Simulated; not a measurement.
# A test for a periodic distortion in a T-MoS2 monolayer in a cell of 4 units

Does a charge-density wave form in a T-MoS2 monolayer in a cell of 4 units, and how would photoemission show it?

Method: DFT, PBE, plane-wave PAW, default files, scalar-relativistic.

## Step 1: The starting structure

The cell holds 3 atoms: 2 S and 1 Mo. Its edges and angles: a = 3.171 Å, b = 3.171 Å, c = 18.057 Å, α = 90.0°, β = 90.0°, γ = 120.0°. It derives from MoS2. How the cell was made: sheets cut from a layered crystal; 1 sheet. Regions: L1, 1 atom (1 S); L2, 1 atom (1 Mo); L3, 1 atom (1 S). Vacuum lies along c.

## Step 2: The plain sheet

The plain sheet, as typed and not relaxed, is the reference.

The input, input.yaml:

```yaml
crystal:
  lattice:
    - [3.171, 0.0, 0.0]
    - [-1.5855, 2.746166555, 0.0]
    - [0.0, 0.0, 18.0574983333]
  atoms:
    - { symbol: S, position: [0.333333333, 0.666666667, 0.584660075] }
    - { symbol: Mo, position: [0.666666667, 0.333333333, 0.5] }
    - { symbol: S, position: [0.0, 0.0, 0.415339925] }
kpoints:
  mp_grid: { grid: [24, 24, 1] }
  band_path:
    path:
      - [0.3333333333333, 0.3333333333333, 0.0]
      - [0.0, 0.0, 0.0]
      - [0.5, 0.0, 0.0]
      - [0.3333333333333, 0.3333333333333, 0.0]
    npoints: 20
scf:
  occupations: { method: fermi_dirac, width: 0.02 }
  n_extra_bands: 8
hamiltonian:
  xc: pbe
  pseudopotentials: { kind: paw }
output:
  forces: true
  write_potential: true
  volumetric_format: []
  dos:
    projected: true
    de: 0.05
    e_range: [-30, 12]
    method: { smearing: { sigma: 0.08, scheme: gaussian } }
  fatbands: true
```

Launch:

```bash
> dft run input.yaml --threads 8 --pin off --max-ram 14336MiB --backend cpu --events-out ev --progress --plain --runs-dir out
```

Numbers of over 12 decimals in the logs are rounded to 6 here.

Log:

```text
scf.n_extra_bands = 8 over 13 filled bands (N_el = 26.0): the run solves 21 bands
Engine: dft, aarch64-unknown-linux-gnu
Pseudopotentials: kind: paw
Pseudopotential: S, paw, valence charge 6, recommended cutoff 420 eV (normal), S.paw
Pseudopotential: Mo, paw, valence charge 14, recommended cutoff 420 eV (normal), Mo.paw
Functional definition: PBE
  parameter kappa = 0.804
  parameter beta = 0.066725
  exchange = pbe_x(kappa = kappa, mu = beta*pi^2/3)
  correlation = pbe_c(beta = beta)
Crystal: 3 atoms, lattice volume = 157.246 Å³
Basis set: ecut = 420 eV, 3049 PW (Γ), exchange–correlation on 48×48×250 points (8 copies of the dense FFT grid, shifted against one another)
Bands: 21, of which v1, the nominal top of the filled ones, is band 13 counted from 1 (12 counted from 0)
Symmetry: 12 space group operations
Space group: P-3m1 (ITA 164), of the structure as read, at distance tolerance 5.4e-5 Å
k-points: 61 of 576
Non-local potential: S, projectors of the file, l = 0: 2, l = 1: 2, l = 2: 2
Non-local potential: Mo, projectors of the file, l = 0: 3, l = 1: 2, l = 2: 2, l = 3: 1
PAW form: soft (Blöchl's): semilocal exchange-correlation on the pseudo side does not see the compensation charge
PAW one-centre angular grid: S, 110 points (default); XC on 64 Gauss nodes
PAW one-centre angular grid: Mo, 590 points (default); XC on 64 Gauss nodes
Initial density: superposition of atomic densities (neutral atoms: chi_scale 0, normalization atom), corrected by the library's trained network
Initial wavefunctions: pseudopotential atomic-orbital guess
Functional: x = pbe(κ = 0.804, μ = 0.219515), c = pbe(β = 0.066725)
SCF iter   1: F=—  HF=-6761.910814 eV  |F-HF|=—  |Δ(HF+E_count)|=         —  Δρ=3.94e-3  dr2=1.57e-2  ethr=1.77e-3  ⟨swp⟩=9.8  Hψ=9129  notcnv=0  defer=5
preconditioner: auto → LDOS  [insulator: Δε(μ)=0.082 eV  Ē_g=10.432 eV  σ=0.020 eV  W_gap=0.52  n_scr=10 (ndim 8)  ℏωp=12.6 eV  f_vac=0.633  D(μ)=1.41/eV (n_scr^D=6)  ε∞_Penn≈2.5  β→1.0]
SCF iter   2: F=—  HF=-6761.910375 eV  |F-HF|=—  |Δ(HF+E_count)|=   4.39e-4  Δρ=2.09e-3  dr2=1.05e-2  ethr=6.04e-5  ⟨swp⟩=3.0  Hψ=3209  notcnv=0  defer=149
SCF iter   3: F=—  HF=-6761.907685 eV  |F-HF|=—  |Δ(HF+E_count)|=   2.69e-3  Δρ=2.73e-4  dr2=2.01e-4  ethr=4.05e-5  ⟨swp⟩=2.8  Hψ=2055  notcnv=0  defer=149
SCF iter   4: F=—  HF=-6761.907689 eV  |F-HF|=—  |Δ(HF+E_count)|=   4.09e-6  Δρ=9.12e-5  dr2=1.29e-5  ethr=7.73e-7  ⟨swp⟩=3.6  Hψ=2562  notcnv=0  defer=149
SCF iter   5: F=—  HF=-6761.907640 eV  |F-HF|=—  |Δ(HF+E_count)|=   4.93e-5  Δρ=1.70e-5  dr2=2.16e-7  ethr=4.97e-8  ⟨swp⟩=2.0  Hψ=1798  notcnv=0  defer=149
SCF iter   6: F=-6761.907640 eV  HF=-6761.907640 eV  |F-HF|=2.83e-8  |Δ(HF+E_count)|=   5.94e-7  Δρ=2.59e-6  dr2=6.18e-9  ethr=3.85e-10  ⟨swp⟩=19.2  Hψ=11359  notcnv=0
SCF 1 converged in 6 iterations: F = -6761.907640 eV  dr2 = 6.18e-9
  greatest PAW one-centre occupation: 0.998 electrons in one spin orbital (limit 2), on the Mo atom at site 1 (counted from 0), in its partial waves of l = 0
NSCF: frozen V_eff on 61 k-points
WARN: The input density's exchange-correlation potential varies sharply where the density is thin. Do not read a vacuum level from v_tot or v_xc, or from such a field of the output density. On a cell that repeats whose density bears no net charge and no dipole along the vacuum's axis use v_es (v_loc + v_h of the components); under efield.dipole_correction with no amplitude use v_es + v_field, which holds any external [...]
SCF converged after 6 iterations
Free energy (F): -6761.907640 eV
Harris-Foulkes:  -6761.907640 eV  (|F-HF|=2.83e-8)
Internal energy: -6761.905874 eV  (E = F + TS)
E sigma→0 (E₀):  -6761.906757 eV
Entropy (-TS):   -0.001767 eV (-0.589 meV/atom)
Fermi energy:    0.465784 eV
--- Per-component energies (eV) ---
  E_band       = -434.685933
  E_kinetic    = 658.248601
  E_local      = -14040.563018  (includes V_loc(G=0)·N_el)
  E_nonlocal   = 199.622333
  E_hartree    = 6653.573431
  E_xc         = -378.889290
  E_vxc        = -405.485128  (∫ρ·V_xc dr)
  E_paw        = -4401.789061  (= ΣΔE_a)
  E_vpaw       = -153.651391  (= ΣTr[D̂ρ^β])
  E_aug_tail   = 0.000041  (compensation charges beyond the density's cutoff)
  E_ewald      = 4547.891089
  E_smearing   = -0.001767  (= −TS)
  E_closure    = -0.000000  (closes the sum)
  Σ components = -6761.907640   (vs F -6761.907640, Δ=0.00e0)
--- Forces (eV/Å), atoms counted from 1 ---
  atom   1  S      0.00000000    -0.00000000     1.05791845
  atom   2  Mo     0.00000000     0.00000000     0.00000000
  atom   3  S     -0.00000000     0.00000000    -1.05791845
  max |Σ_I F_I| component: 9.25e-18 eV/Å
--- Band table (eV; the first three rows and the last of 61) ---
  k-point 0: bands = [... 9 lower, -2.5095, -0.6050, -0.6050, -0.3375, 0.1425, 0.1425, 3.8875, 3.8875, ... 4 higher]
  k-point 1: bands = [... 9 lower, -2.4051, -0.7996, -0.7467, -0.3853, 0.2673, 0.2831, 3.7742, 3.8672, ... 4 higher]
  k-point 2: bands = [... 9 lower, -2.1963, -1.2646, -1.0162, -0.4350, 0.4623, 0.5481, 3.4999, 3.8166, ... 4 higher]
  k-point 60: bands = [... 9 lower, -3.5201, -3.5201, -3.3131, 1.0239, 1.0239, 1.1270, 3.8036, 3.8036, ... 4 higher]
```

The job ended after 2.4 s (8 threads of Arm Neoverse V2, shared host; peak memory 0.62 GiB).

The column dr2 measures how far the density is from self-consistency, as an energy; F and HF (Harris–Foulkes) agree once it is small.

Numbers from this step:

```yaml
free_energy: -6761.9076 eV
energy_at_zero_smearing: -6761.9068 eV
smearing_term_ts: 0.001767 eV
fermi_energy: 0.4658 eV
symmetry_operations: 12
zero_of_energy: Fermi level
share_of_occupied_states_in_no_projected_shell: 0.011 of the occupied states in the window
dos_at_the_fermi_level: 1.196 states/eV/cell
work_function_upper_face: 5.055 eV
work_function_lower_face: 5.055 eV
```

The electronic bands at the labelled points (eV, zero at the Fermi level; # counts the bands kept):

```csv
point,#1,#2,#3,#4,#5,#6,#7
K,-3.99,-3.99,-3.78,0.56,0.56,0.66,3.34
halfway,-3.71,-3.52,-2.12,-0.77,0.10,1.23,2.41
Γ,-2.98,-1.07,-1.07,-0.80,-0.32,-0.32,3.42
halfway,-4.00,-2.28,-2.15,-1.46,0.65,0.78,2.67
M,-4.34,-2.89,-2.08,-1.73,0.99,1.82,3.62
halfway,-4.28,-3.72,-3.03,-0.66,0.97,1.46,2.77
K,-3.99,-3.99,-3.78,0.56,0.56,0.66,3.34
```

The electronic bands as a text plot (rows in eV, shown from -4.4 to 2.2 only):

```
    2.1 |        *
    1.8 |                                          ******
    1.5 |    ******                              **      **
    1.2 |  **      **                          **          ***
    1.0 | *          ***                    ********************
    0.7 |*              *              *****                  ***
    0.4 | ***            **          *****                      *
    0.1 |   *************  ***     ****                       **
   -0.1 |     ***             ** ***                         *
   -0.4 |        **             *                          **
   -0.7 |          **           **                        *
   -1.0 |            ************ ******                **
   -1.2 |                     ** **     **             *
   -1.5 |                    **    **     **          *
   -1.8 |              *******      ***     **********
   -2.1 |           ***    **        * ********* *****
   -2.4 |         **      *           *   **          *
   -2.6 |        *       *****     ***      ***        *
   -2.9 |       *       **    *****   *        ************
   -3.2 |    ***       **              *                 * ***
   -3.5 |  **       ***                                   *   **
   -3.7 |**       ***                   *                       *
   -4.0 |******* ***                     *******           ** ***
   -4.3 |  *******                              **************
         K                      Γ                    M          K
```

From the Fermi level. Table of planar mean, electrostatic potential by z:

```csv
z (Å),"planar mean, electrostatic potential (eV)"
0.0,5.06
0.5,5.06
1.0,5.06
1.5,5.06
2.0,5.06
2.5,5.06
3.0,5.06
3.5,5.06
4.0,5.05
4.5,5.05
5.0,5.03
5.5,4.96
6.0,4.59
6.5,2.85
7.0,-4.35
7.5,-8.63
8.0,-8.03
8.5,-12.2
9.0,-19.6
9.5,-13.4
10.0,-7.81
10.5,-8.72
11.0,-5.31
11.5,2.32
12.0,4.50
12.5,4.94
13.0,5.03
13.5,5.05
14.0,5.05
14.5,5.06
15.0,5.06
15.5,5.06
16.0,5.06
16.5,5.06
17.0,5.06
17.5,5.06
```

The spectra weight each projected shell by its atomic cross section (Dirac–Hartree–Slater) and angular factor, for linear light with the analyser at 30° from the polarisation. Broadening, on top of any smearing of the DOS itself: a Gaussian of 0.1 eV and a Lorentzian of 0.05 eV plus 0.08 times the binding energy (full widths), Fermi edge at 300 K. Each atom is damped by exp[−depth/(λ cos θ)], θ = 60° from the normal, λ from the universal curve. Curves are cut 10 eV under the photon energy, above any shell that the free atom's threshold puts out of reach, or at the lower edge of the window: 11.2 eV at 21.2 eV, 16.8 eV at 40.8 eV, 16.8 eV at 100 eV, 16.8 eV at 1486.7 eV and 16.8 eV at 8047.8 eV. Dipole terms alone, which is rough above 3 keV; no background, satellites or final-state effects.

Share of each shell in the spectrum's area (%), by photon energy:

```csv
shell,21.2 eV,40.8 eV,100 eV,1486.7 eV,8047.8 eV
S 3s,0.0,12.2,29.8,40.0,76.3
S 3p,41.6,9.1,68.2,19.1,5.8
Mo 5s,0.0,0.2,0.4,1.3,5.6
Mo 4d,58.3,78.5,1.5,39.4,11.9
```

Cross sections used, in Mb an electron:

```csv
shell,21.2 eV,40.8 eV,100 eV,1486.7 eV,8047.8 eV
S 3s,-,0.21,0.12,9.8e-4,1.5e-5
S 3p,1.1,0.14,0.13,2.5e-4,8.4e-7
Mo 5s,0.022,0.027,0.014,2.2e-4,7.6e-6
Mo 4d,5.0,1.6,0.021,8.4e-4,2.5e-6
```

At the Fermi level the DOS is 1.20 states/eV a cell, and on the broadened curves S 3p holds 51 % of the total there.

## Step 3: Relaxation

System of this step: MoS2. The cell holds 12 atoms: 8 S and 4 Mo. Its edges and angles: a = 6.342 Å, b = 6.342 Å, c = 18.057 Å, α = 90.0°, β = 90.0°, γ = 120.0°. It derives from MoS2. How the cell was made: rattled sheet; phase: T; cells: 4; start displacement (Å): 0.12. Regions: L1, 4 atoms (4 S); L2, 4 atoms (4 Mo); L3, 4 atoms (4 S). Vacuum lies along c.

Random displacements break the small cell's symmetry, so a distortion can grow if it lowers the energy.

The input, input.yaml:

```yaml
crystal:
  lattice:
    - [6.342, 0.0, 0.0]
    - [-3.171, 5.49233311, 0.0]
    - [0.0, 0.0, 18.0574983333]
  atoms:
    - { symbol: S, position: [0.17325788, 0.34666647, 0.58753485] }
    - { symbol: S, position: [0.67755068, 0.83305361, 0.58658236] }
    - { symbol: S, position: [0.65133068, 0.31650143, 0.58424237] }
    - { symbol: S, position: [0.18497304, 0.8539647, 0.57998672] }
    - { symbol: Mo, position: [0.35858071, 0.67796959, 0.50368016] }
    - { symbol: Mo, position: [0.83660023, 0.17447762, 0.50255032] }
    - { symbol: Mo, position: [0.82636247, 0.66032764, 0.49955508] }
    - { symbol: Mo, position: [0.31318034, 0.16854101, 0.49648423] }
    - { symbol: S, position: [0.4841708, 0.49816163, 0.41437986] }
    - { symbol: S, position: [-0.01047013, -0.00757488, 0.41424142] }
    - { symbol: S, position: [0.50510366, -0.00797287, 0.41322359] }
    - { symbol: S, position: [-0.00315649, 0.50976688, 0.40915269] }
kpoints:
  mp_grid: { grid: [6, 6, 1] }
scf:
  occupations: { method: fermi_dirac, width: 0.02 }
  n_extra_bands: 11
hamiltonian:
  xc: pbe
  pseudopotentials: { kind: paw }
output:
  forces: true
  write_potential: true
  volumetric_format: []
relax:
  f_tol: 0.015
  max_steps: 90
```

Log:

```text
[...]
Crystal: 12 atoms, lattice volume = 628.986 Å³
Basis set: ecut = 420 eV, 12301 PW (Γ), exchange–correlation on 90×90×250 points (8 copies of the dense FFT grid, shifted against one another)
Bands: 63, of which v1, the nominal top of the filled ones, is band 52 counted from 1 (51 counted from 0)
Symmetry: 1 space group operations
[...]
k-points: 20 of 36 (time reversal used)
[...]
SCF iter   1: F=—  HF=-27047.338134 eV  |F-HF|=—  |Δ(HF+E_count)|=         —  Δρ=3.68e-3  dr2=5.70e-2  ethr=1.77e-3  ⟨swp⟩=7.8  Hψ=5393  notcnv=0  defer=2
[...]
SCF iter   6: F=-27047.329664 eV  HF=-27047.329664 eV  |F-HF|=3.62e-7  |Δ(HF+E_count)|=   2.69e-6  Δρ=9.21e-6  dr2=6.94e-7  ethr=4.12e-9  ⟨swp⟩=10.2  Hψ=11839  notcnv=0
SCF 1 converged in 6 iterations: F = -27047.329664 eV  dr2 = 6.94e-7
[...]
relax step   1: F+E_penalty+E_count = -27047.32966409 eV  Δ(F+E_penalty+E_count) = +0.000e0 eV  max|allowed force component| = 1.631e0 eV/Å  Δτ_max = 0.0000 Å  (6 SCF iters, dr2 threshold 5.63e-6 eV, accepted)
[...]
iter 1 solved again at ethr=3.93e-4 eV; its pass at ethr=3.10e-3 eV (dr2=4.09e-1 eV) is discarded
[...]
SCF iter   6: F=-27048.295417 eV  HF=-27048.295426 eV  |F-HF|=8.13e-6  |Δ(HF+E_count)|=   1.36e-6  Δρ=4.55e-5  dr2=2.10e-5  ethr=9.62e-8  ⟨swp⟩=11.9  Hψ=12755  notcnv=0
SCF 2 converged in 6 iterations: F = -27048.295417 eV  dr2 = 2.10e-5
relax step   2: F+E_penalty+E_count = -27048.29541746 eV  Δ(F+E_penalty+E_count) = -9.658e-1 eV  max|allowed force component| = 1.281e0 eV/Å  Δτ_max = 0.1949 Å  (6 SCF iters, dr2 threshold 1.00e-4 eV, accepted)
[...]
SCF iter   6: F=-27048.710750 eV  HF=-27048.710768 eV  |F-HF|=1.84e-5  |Δ(HF+E_count)|=   4.24e-5  Δρ=4.96e-5  dr2=2.60e-5  ethr=9.62e-8  ⟨swp⟩=12.2  Hψ=13542  notcnv=0
SCF 3 converged in 6 iterations: F = -27048.710750 eV  dr2 = 2.60e-5
  Residual-converged pass: ⟨swp⟩=1.0  Hψ=1340  notcnv=0  max |occ|·‖R‖ = 6.9e-9 eV (tolerance 1.0e-8 eV)  dr2=2.60e-5  dr2_onsite=4.07e-7  max |Δocc| = 4.1e-10
relax step   3: F+E_penalty+E_count = -27048.71075007 eV  Δ(F+E_penalty+E_count) = -4.153e-1 eV  max|allowed force component| = 7.401e-1 eV/Å  Δτ_max = 0.1871 Å  (6 SCF iters, dr2 threshold 1.00e-4 eV, accepted)
[...]
relax step   4: F+E_penalty+E_count = -27048.68696774 eV  Δ(F+E_penalty+E_count) = +2.378e-2 eV  max|allowed force component| = 9.559e-1 eV/Å  Δτ_max = 0.1164 Å  (6 SCF iters, dr2 threshold 1.00e-4 eV, rejected (line search))
[...]
relax step   5: F+E_penalty+E_count = -27048.80751103 eV  Δ(F+E_penalty+E_count) = -9.676e-2 eV  max|allowed force component| = 1.985e-1 eV/Å  Δτ_max = 0.0582 Å  (8 SCF iters, accepted)
[...]
relax step   6: F+E_penalty+E_count = -27048.81869055 eV  Δ(F+E_penalty+E_count) = -1.118e-2 eV  max|allowed force component| = 5.447e-2 eV/Å  Δτ_max = 0.0182 Å  (5 SCF iters, dr2 threshold 2.83e-6 eV, accepted)
[...]
relax step   7: F+E_penalty+E_count = -27048.81976091 eV  Δ(F+E_penalty+E_count) = -1.070e-3 eV  max|allowed force component| = 1.758e-2 eV/Å  Δτ_max = 0.0092 Å  (5 SCF iters, accepted)
SCF iter   1: F=—  HF=-27048.820618 eV  |F-HF|=—  |Δ(HF+E_count)|=         —  Δρ=2.40e-4  dr2=2.37e-4  ethr=2.44e-6  ⟨swp⟩=2.0  Hψ=2483  notcnv=0  defer=77
[...]
SCF iter   5: F=-27048.820047 eV  HF=-27048.820047 eV  |F-HF|=1.41e-8  |Δ(HF+E_count)|=   3.56e-8  Δρ=1.77e-6  dr2=3.56e-8  ethr=9.62e-11  ⟨swp⟩=11.4  Hψ=10323  notcnv=0
SCF 8 converged in 5 iterations: F = -27048.820047 eV  dr2 = 3.56e-8
relax step   8: F+E_penalty+E_count = -27048.82004676 eV  Δ(F+E_penalty+E_count) = -2.858e-4 eV  max|allowed force component| = 4.528e-3 eV/Å  Δτ_max = 0.0051 Å  (5 SCF iters, accepted)
NSCF: frozen V_eff on 20 k-points
the band table was solved once a step of the walk had ended and its energy, with any forces and stress, was formed, with the checks that follow a solve (6939 applications of the Hamiltonian). They found nothing against the state; the energy, forces and stress were not computed again (output.eigenvalues in the input reference)
[...]
SCF converged after 5 iterations
Free energy (F): -27048.820047 eV
[...]
Internal energy: -27048.813885 eV  (E = F + TS)
E sigma→0 (E₀):  -27048.816966 eV
Entropy (-TS):   -0.006161 eV (-0.513 meV/atom)
Fermi energy:    -0.204335 eV
[...]
--- Forces (eV/Å), atoms counted from 1 ---
  atom   1  S     -0.00142860     0.00005794    -0.00181578
  atom   2  S     -0.00072993    -0.00047641    -0.00062672
  atom   3  S     -0.00221959     0.00090211     0.00374356
  atom   4  S     -0.00246271     0.00110072     0.00294673
  atom   5  Mo    -0.00068702     0.00000144    -0.00391876
  atom   6  Mo     0.00212271     0.00191401    -0.00452739
  atom   7  Mo     0.00057905     0.00055742     0.00358507
  atom   8  Mo    -0.00067099    -0.00133869     0.00409639
  atom   9  S      0.00057814     0.00003946     0.00139271
  atom  10  S      0.00119613    -0.00009228     0.00163788
  atom  11  S      0.00194550    -0.00046622    -0.00362258
  atom  12  S      0.00177808    -0.00220238    -0.00288795
  max |Σ_I F_I| component: 3.16e-6 eV/Å
--- Band table (eV; the first three rows and the last of 20) ---
  k-point 0: bands = [... 48 lower, -1.1203, -0.7755, -0.4636, -0.2219, 0.2299, 0.5535, 1.6470, 1.6473, ... 7 higher]
  k-point 1: bands = [... 48 lower, -1.0973, -0.9478, -0.7034, -0.2319, -0.1433, 0.8688, 1.3645, 1.7085, ... 7 higher]
  k-point 2: bands = [... 48 lower, -1.1640, -1.1438, -0.8147, -0.6352, 0.0714, 0.9813, 1.0813, 1.4963, ... 7 higher]
  k-point 19: bands = [... 48 lower, -1.3038, -1.2517, -1.2514, -1.0186, 0.0716, 0.2216, 1.7947, 1.7948, ... 7 higher]
--- Relaxed structure (8 steps of the walk, 7 accepted, 0 SCFs on fresh bases) ---
  F+E_penalty+E_count = -27048.82004676 eV   max|allowed force component| = 4.528e-3 eV/Å
  atoms:
    - { symbol: S, position: [0.164964, 0.336832, 0.595781] }
    - { symbol: S, position: [0.664955, 0.836852, 0.595780] }
    - { symbol: S, position: [0.666774, 0.335011, 0.576690] }
    - { symbol: S, position: [0.166781, 0.835008, 0.576691] }
    - { symbol: Mo, position: [0.356968, 0.644797, 0.503019] }
    - { symbol: Mo, position: [0.856936, 0.144784, 0.503019] }
    - { symbol: Mo, position: [0.809274, 0.692503, 0.495586] }
    - { symbol: Mo, position: [0.309283, 0.192516, 0.495582] }
    - { symbol: S, position: [0.501304, 0.500470, 0.402821] }
    - { symbol: S, position: [0.00128048, 0.000479547, 0.402822] }
    - { symbol: S, position: [0.499469, 0.00229496, 0.421911] }
    - { symbol: S, position: [-0.000504137, 0.502334, 0.421912] }
```

Wall time 62 s (8 threads); peak memory 2 GiB; 8 min of CPU time.

Relaxation path:

```csv
step,energy less that of the first step (eV),largest force component (eV/Å)
1,0.0000,1.6305
2,-0.9658,1.2812
3,-1.3811,0.7401
4,-1.3573,0.9559
5,-1.4778,0.1985
6,-1.4890,0.0545
7,-1.4901,0.0176
8,-1.4904,0.0045
```

Relaxation step 4 was tried and not accepted.

The atoms that moved most (Å):

```csv
atom,dx,dy,dz,length
Mo7,-0.210,0.177,-0.072,0.284
Mo6,0.223,-0.163,0.008,0.277
S12,0.040,-0.041,0.230,0.237
S9,0.101,0.013,-0.209,0.232
S10,0.049,0.044,-0.206,0.217
Mo5,0.095,-0.182,-0.012,0.206
S2,-0.092,0.021,0.166,0.191
S11,-0.068,0.056,0.157,0.180
```

This step gave:

| Property | Result |
| --- | --- |
| free energy | -27048.8200 eV |
| energy at zero smearing | -27048.8170 eV |
| smearing term TS | 0.006161 eV |
| Fermi energy | -0.2043 eV |
| symmetry operations | 1 |
| work function, upper face | 5.712 eV |
| work function, lower face | 5.712 eV |

The relaxation ends 124 meV an atom lower, with a largest force component of 0.0045 eV/Å.

[end of part 1 of 3]

[Logs are printed without paths, hosts, clocks, repeated set-up lines and the standing remarks that a program may print on its own settings, such as how far it seeks lower states.]

[Hosts, paths, dates, database ids (printed as entryN), source tags and the programs' standing remarks are cut or masked in the printed files.]

[Maps of the electrostatic potential energy from the program leave out the sawtooth potential of an applied field or a dipole correction, so their vacuum need not be flat; work functions include it.]
